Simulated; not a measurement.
# Bilayer H-MoWS4: surface electronic structure, part 2 of 4

Aim: the bands that angle-resolved photoemission would see on bilayer H-MoWS4, and the vacuum level. Spin–orbit coupling is left out of the bands unless a step names it.

DFT, PBEsol, plane-wave PAW, default files, scalar-relativistic.

So far, gap on the k-mesh (eV): step 3 (relaxing the atoms) 1.08.

## (4) Bands by layer

This is the main run. States are solved along the surface zone's path and weighed by where they lie along the normal, since photoemission sees the top layers.

Input file input.yaml:

```yaml
crystal:
  lattice:
    - [3.1159313288, 3.0e-10, 0.0]
    - [-1.5579656647, 2.6984756871, 0.0]
    - [0.0, 0.0, 24.6307773745]
  atoms:
    - { symbol: S, position: [0.3333333333, 0.6666666667, 0.6828535959] }
    - { symbol: Mo, position: [0.6666666667, 0.3333333333, 0.6194463207] }
    - { symbol: S, position: [0.3333333333, 0.6666666667, 0.556064295] }
    - { symbol: S, position: [0.6666666667, 0.3333333333, 0.4446783409] }
    - { symbol: W, position: [0.3333333333, 0.6666666667, 0.3808305893] }
    - { symbol: S, position: [0.6666666667, 0.3333333333, 0.3169629023] }
kpoints:
  mp_grid: { grid: [12, 12, 1] }
scf:
  occupations: { method: fermi_dirac, width: 0.02 }
  n_extra_bands: 8
hamiltonian:
  xc: pbesol
  pseudopotentials: { kind: paw }
output:
  forces: true
  write_potential: true
  volumetric_format: []
  efg: { contact_densities: true }
  dos:
    projected: true
    de: 0.05
    e_range: [-30, 12]
    method: { smearing: { sigma: 0.12, scheme: gaussian } }
  eigenstates:
    kpoints:
      - [0.33333333, 0.33333333, 0.0]
      - [0.31666667, 0.31666667, 0.0]
      - [0.3, 0.3, 0.0]
      - [0.28333333, 0.28333333, 0.0]
      - [0.26666667, 0.26666667, 0.0]
      - [0.25, 0.25, 0.0]
      # [... 40 more points ...]
      - [0.36666667, 0.26666667, 0.0]
      - [0.35, 0.3, 0.0]
    e_range: [-8.0, 6.0]
    unfold:
      supercell_matrix: [[1, 0, 0], [0, 1, 0], [0, 0, 1]]
      layers:
        axis: 3
        edges: [0.142099, 0.39902, 0.452738, 0.547262, 0.60098, 0.857901]
efield:
  axis: 3
  dipole_correction: true
```

Started as:

```sh
dft run input.yaml --threads 2 --pin off --max-ram 4096MiB --backend cpu --events-out ev --progress --plain --runs-dir out
```

Numbers of over 12 decimals in the logs are rounded to 6 here.

The program printed:

```text
[...]
Mo, W: output.efg is read without spin–orbit coupling, which moves field gradients at and beside such atoms by some per cent and up to a factor of two; PAW files take it under magnetization.noncollinear and magnetization.spin_orbit
[...]
Crystal: 6 atoms, lattice volume = 207.102 Å³
Basis set: ecut = 420 eV, 4031 PW (Γ), exchange–correlation on 48×48×360 points (8 copies of the dense FFT grid, shifted against one another)
Bands: 34, of which v1, the nominal top of the filled ones, is band 26 counted from 1 (25 counted from 0)
Symmetry: 6 space group operations
[...]
k-points: 19 of 144 (time reversal used)
[...]
SCF iter   1: F=—  HF=-18699.181028 eV  |F-HF|=—  |Δ(HF+E_count)|=         —  Δρ=5.77e-3  dr2=1.40e-1  ethr=1.77e-3  p=-0.006 e·Å  D=-5.38e-3 V/Å  ΔV_dip=0.13 eV  dr2_dipole=2.10e-4  V_vac-E_F(+/−)=4.88/4.75 eV  ⟨swp⟩=11.5  Hψ=3924  notcnv=0
[...]
SCF iter  11: F=-18699.171757 eV  HF=-18699.171757 eV  |F-HF|=2.68e-9  |Δ(HF+E_count)|=   1.03e-7  Δρ=4.56e-6  dr2=3.70e-8  ethr=1.92e-10  p=-0.002 e·Å  D=-2.12e-3 V/Å  ΔV_dip=0.05 eV  dr2_dipole=1.20e-9  V_vac-E_F(+/−)=4.74/4.69 eV  ⟨swp⟩=18.5  Hψ=5802  notcnv=0
SCF 1 converged in 11 iterations: F = -18699.171757 eV  dr2 = 3.70e-8
[...]
NSCF: frozen V_eff on 48 k-points
efield: sawtooth ramp at fractional position 0.9499 (kept from the solve that this one continues, or follows in the run), width 0.1000; the density the first Hamiltonian is built on has a dipole p = -0.002 e·Å; the dipole correction subtracts the counter field D = -2.12e-3 V/Å, which shifts the + side's vacuum level by +0.05 eV against the − side's; the planar-averaged density in the ramp window peaks in size at 2.1e-6 e/Å³
SCF converged after 11 iterations
Free energy (F): -18699.171757 eV
[...]
Internal energy: -18699.171757 eV  (E = F + TS)
E sigma→0 (E₀):  -18699.171757 eV
Fermi energy:    3.729801 eV
Dipole field:    D = -0.002162 V/Å  (p = -0.002474 e·Å, saw-weighted, corrected)
Work function:   Φ+ = 4.7414 eV   Φ− = 4.6882 eV
[...]
--- Forces (eV/Å), atoms counted from 1 ---
  atom   1  S     -0.00000000     0.00000000     0.10115213
  atom   2  Mo    -0.00000000     0.00000000     0.09835336
  atom   3  S     -0.00000000     0.00000000     0.01504046
  atom   4  S      0.00000000    -0.00000000    -0.01608387
  atom   5  W     -0.00000000     0.00000000    -0.10017839
  atom   6  S      0.00000000    -0.00000000    -0.09830280
  max |Σ_I F_I| component: 1.91e-5 eV/Å
--- PAW observables at the nuclei: V_zz in 10²¹ V/m², potentials from the cell's mean, atoms counted from 1 ---
  atom   1  S  V_zz =    -5.815799   η = 0.0000   by run symmetry: allowed
            electrostatic potential = -1628.618912 V   contact ρ = 19703.985784 e/Å³
  atom   2  Mo V_zz =    -7.377663   η = 0.0000   by run symmetry: allowed
            electrostatic potential = -6343.313712 V   contact ρ = 594306.102121 e/Å³
  atom   3  S  V_zz =    -4.991943   η = 0.0000   by run symmetry: allowed
            electrostatic potential = -1628.587678 V   contact ρ = 19704.323632 e/Å³
  atom   4  S  V_zz =    -3.980714   η = 0.0000   by run symmetry: allowed
            electrostatic potential = -1628.623629 V   contact ρ = 19703.639441 e/Å³
  atom   5  W  V_zz =   -16.872124   η = 0.0000   by run symmetry: allowed
            electrostatic potential = -14796.395635 V   contact ρ = 8810865.207340 e/Å³
  atom   6  S  V_zz =    -4.748440   η = 0.0000   by run symmetry: allowed
            electrostatic potential = -1628.657994 V   contact ρ = 19703.246336 e/Å³
--- Band table (eV; the first three rows and the last of 19) ---
  k-point 0: bands = [... 22 lower, 1.1956, 1.1956, 2.2106, 3.2095, 5.4555, 5.4555, 5.6783, 5.6783, ... 4 higher]
  k-point 1: bands = [... 22 lower, 1.2272, 1.5843, 2.2058, 3.0143, 5.3286, 5.4555, 5.5370, 5.6309, ... 4 higher]
  k-point 2: bands = [... 22 lower, 1.1606, 1.6209, 2.0819, 2.4195, 4.9013, 5.1795, 5.2573, 5.3991, ... 4 higher]
  k-point 18: bands = [... 22 lower, 0.3506, 0.3541, 2.4745, 2.7170, 4.4196, 4.7742, 5.2355, 6.1597, ... 4 higher]
```

Elapsed: 4.3 min, on 2 threads of Arm Neoverse N1, shared host; peak memory 0.58 GiB; 1.7 min of CPU time.

This step gave:

| Item | Value |
| --- | --- |
| free energy | -18699.1718 eV |
| zero of energy | valence-band maximum |
| share of occupied states in no projected shell | 0.0123 of the occupied states in the window |

A(k,E), total over k along the path and E. Zero: valence-band maximum.

Ten even steps from '_' (0.20 eV⁻¹) to '@' (7.46 eV⁻¹), each cell a mean:
```
....--==--------==**@@@@@@@@@@##++==--------------------....
::::--::----====++++==::::::--++++====------::::::::::::::::
::::::::....::::::..__________..::::--::::..________....::::
..______........__________________________________________..
____________________________________________________________
______________________......________________________________
..________________..............________________________....
::::::__________..::..........::..________________..::::::::
____::--::::::----::::......::::----..__....::----::::..____
______..::--++==--::----::----::::--====++++++++--..________
______::----::::..::--**##**==--::--++**==::....::::________
..::::::....------====--::----========----::::::::==--::::..
::::......--::::++**==------==++====::....::::::::--==::::--
......::--....------++######++--::..::--::..........::--::..
----====--::----::==--......--==::::....::------------==----
--====------==----::__________..==----::..........::::--==--
--====----====--..______________..------::::::::::::::::----
--::....--==::..__________________..::----::::::::::::::::--
::::..----::::....______________....::::::--::::::......::::
--======::::..........______..........::....::::::--====----
----::::..........____......____........::::....::::::------
__________________....______......______..............______
```
Columns: k along the path (Å⁻¹) from 0 to 3.18; rows upwards: E (eV) from -7.18 to 2.53.

A(k,E), top over k along the path and E. Zero: valence-band maximum.

Ten even steps from '_' (0.06 eV⁻¹) to '@' (2.66 eV⁻¹), each cell a mean:
```
..::--++++--::::::==%%@@@@@@%%++----::::..::----======--....
::::::--====++++****++------==****++======++++======--::::::
::----::::::::----::..________..::--====--::::......::----::
::..____..::::..________________________________________..::
____________________________________________________________
____________________________________________________________
..________________________________________________________..
----::__________..................________________....::----
__..::--::::::----::::......::::::::..__....::----::::....__
______..::==++==::::::::::::::::::--====++++====::__________
______..::::........::++**++--::::::==++--::....::..________
....::......::--::------::----======--::::::::::::--::......
::....__..::....==++==--==--==++==--::..............--::::::
......::::....::----++######++--::..::::::..________..--::..
----====::::::--::==--......::==--::....::::::::::::::------
----------======--..__________..--==--::............::::----
----::..::----::__________________::----::::::::::::::::----
::..__..::::....____________________..::::::::::::........::
::::..--::..::::..______________..::......::::::::......::::
..::==--::....__..::::........::......::::........::--==--..
......______________..........__________..::::::::::::......
____________________________________________......__________
```
Columns: k along the path (Å⁻¹) from 0 to 3.18; rows upwards: E (eV) from -7.18 to 2.53.

A(k,E), middle over k along the path and E. Zero: valence-band maximum.

Ten even steps from '_' (0.02 eV⁻¹) to '@' (0.90 eV⁻¹), each cell a mean:
```
..::::::::::::--==**@@@@@@@@@@##++--::::::..........::--::..
::::::::::::::--==++==--::::--++++==--::::..__________..::::
____..::......::--..__________..::::::::..__________________
________..::::..____________________________________________
____________________________________________________________
____________________..------..______________________________
__________________::--::::::--::____________________________
......__________::--..........::--________________..........
____........::====::............----..__....::--::::..______
______..::==**++--::::::..::::::--====--==++++++--..________
____..--++++--::..::::--==--::::--==++++==::::::--::....____
--==++==::..::::..::::......::::::--==++++++++++++**++====--
++++--....::....::--::......::::::::..::--========++**==++++
::::::----....::::::::======--::....................--==::::
------==----::--::--::..__..::--::::............::::--++==--
**++++==--------::..__________..::::::::::..........::==****
++**##**++==--::..______________..::::::::::::::::::::--==++
--::..::--==::..__________________..::----::::::::::--------
--::..::::........______________......--====--::::::....::--
----==--::::::..........__..........::::::::--======--------
::::::::......--::..............::--::::::::::::::::::----::
________________..--::......::--::______..........::::..____
```
Columns: k along the path (Å⁻¹) from 0 to 3.18; rows upwards: E (eV) from -7.18 to 2.53.

A(k,E), bottom over k along the path and E. Zero: valence-band maximum.

Values in eV⁻¹, 12 rows by 16 columns, each cell a mean:
```
0.48 0.75 0.71 0.99 1.38 1.47 1.17 1.33 1.45 1.23 1.22 0.97 0.54 0.63 0.80 0.48
0.59 0.27 0.39 0.54 0.42 0.19 0.14 0.15 0.27 0.39 0.28 0.12 0.08 0.09 0.18 0.59
0.11 0.08 0.10 0.14 0.10 0.10 0.13 0.11 0.09 0.09 0.07 0.06 0.05 0.06 0.07 0.11
0.54 0.18 0.09 0.10 0.16 0.31 0.29 0.31 0.23 0.09 0.07 0.07 0.08 0.11 0.25 0.55
0.33 0.65 0.62 0.61 0.72 0.55 0.46 0.49 0.60 0.50 0.24 0.34 0.54 0.63 0.58 0.32
0.11 0.23 0.59 0.77 0.61 0.83 1.28 1.08 0.70 0.90 1.27 1.07 0.83 0.42 0.15 0.10
0.48 0.48 0.41 0.65 0.97 1.05 0.70 0.84 1.19 1.01 0.63 0.59 0.56 0.83 0.57 0.47
0.59 0.54 0.69 0.50 0.74 1.15 1.42 1.36 0.73 0.48 0.59 0.52 0.43 0.40 0.70 0.61
0.88 1.08 0.72 0.78 0.80 0.41 0.15 0.22 0.75 0.64 0.38 0.44 0.51 0.60 0.80 0.86
0.69 0.48 0.84 0.85 0.36 0.09 0.06 0.07 0.16 0.66 0.89 0.69 0.60 0.56 0.51 0.68
0.69 0.76 0.66 0.54 0.32 0.21 0.14 0.17 0.26 0.42 0.45 0.48 0.55 0.57 0.58 0.68
0.49 0.43 0.27 0.18 0.37 0.36 0.26 0.30 0.41 0.31 0.39 0.48 0.34 0.46 0.61 0.51
```
Columns: k along the path (Å⁻¹) from 0 to 3.18; rows upwards: E (eV) from -7.18 to 2.53.

Peaks of A(k,E) at the labelled points: for each region the eleven nearest the zero at most, each over 6 % of that point's highest, and the highest may be left out; weight and spread sum the levels within three half widths or 0.3 eV, so near peaks share levels. Peaks of the spectral function, the first 40 of 87 rows:

| point | weight on | E (eV) | A (1/eV) | weight near the peak | rms spread of levels (eV) |
| --- | --- | --- | --- | --- | --- |
| K | total | -4.52 | 3.92 | 3 | 0.203 |
| K | total | -3.8 | 3.554 | 2 | 0.044 |
| K | total | -2.86 | 3.463 | 2 | 0.002 |
| K | total | -0.66 | 2.45 | 2 | 0.121 |
| K | total | -0.56 | 2.45 | 2 | 0.121 |
| K | total | 1.24 | 2.215 | 2 | 0.177 |
| K | total | 1.56 | 2.366 | 3 | 0.334 |
| K | total | 2.02 | 2.146 | 2 | 0.231 |
| K | top | -6.38 | 0.897 | 0.545 | 0.073 |
| K | top | -5.6 | 0.886 | 0.538 | 0.157 |
| K | top | -4.92 | 1.102 | 1.156 | 0.261 |
| K | top | -4.5 | 1.162 | 1.051 | 0.219 |
| K | top | -3.78 | 1.237 | 0.714 | 0.044 |
| K | top | -2.86 | 0.954 | 0.539 | 0.001 |
| K | top | -0.72 | 1.215 | 0.806 | 0.084 |
| K | top | 1.22 | 1.255 | 0.738 | 0.003 |
| K | top | 2.02 | 0.813 | 0.418 | 0.004 |
| K | middle | -5.6 | 0.386 | 0.399 | 0.342 |
| K | middle | -5.24 | 0.349 | 0.359 | 0.278 |
| K | middle | -4.5 | 0.835 | 0.568 | 0.159 |
| K | middle | -3.8 | 0.437 | 0.219 | 0.044 |
| K | middle | -2.86 | 0.817 | 0.492 | 0.002 |
| K | middle | -0.7 | 0.152 | 0.113 | 0.12 |
| K | middle | 2.02 | 0.395 | 0.238 | 0.069 |
| K | bottom | -6.56 | 0.933 | 1.008 | 0.222 |
| K | bottom | -6.14 | 1.004 | 1.028 | 0.243 |
| K | bottom | -5.24 | 1.022 | 0.61 | 0.124 |
| K | bottom | -4.52 | 1.228 | 0.741 | 0.128 |
| K | bottom | -3.8 | 1.052 | 0.597 | 0.044 |
| K | bottom | -2.86 | 0.822 | 0.464 | 0.001 |
| K | bottom | -0.5 | 1.177 | 0.778 | 0.081 |
| K | bottom | 1.56 | 1.277 | 0.908 | 0.175 |
| Γ | total | -6.42 | 1.718 | 1 | 0 |
| Γ | total | -3.32 | 7.967 | 5 | 0.034 |
| Γ | total | -2.06 | 7.715 | 5 | 0.054 |
| Γ | total | -1 | 2.032 | 1 | 0 |
| Γ | total | 0 | 1.841 | 1 | 0 |
| Γ | total | 2.54 | 8.636 | 8 | 0.177 |
| Γ | top | -6.42 | 0.887 | 0.54 | 0 |
| Γ | top | -3.3 | 2.766 | 1.73 | 0.033 |

[end of part 2 of 4]

[Logs are printed without paths, hosts, clocks, repeated set-up lines and the standing remarks that a program may print on its own settings, such as how far it seeks lower states.]

[Hosts, paths, dates, database ids (printed as entryN), source tags and the programs' standing remarks are cut or masked in the printed files.]

[Maps of the electrostatic potential energy from the program leave out the sawtooth potential of an applied field or a dipole correction, so their vacuum need not be flat; work functions include it.]
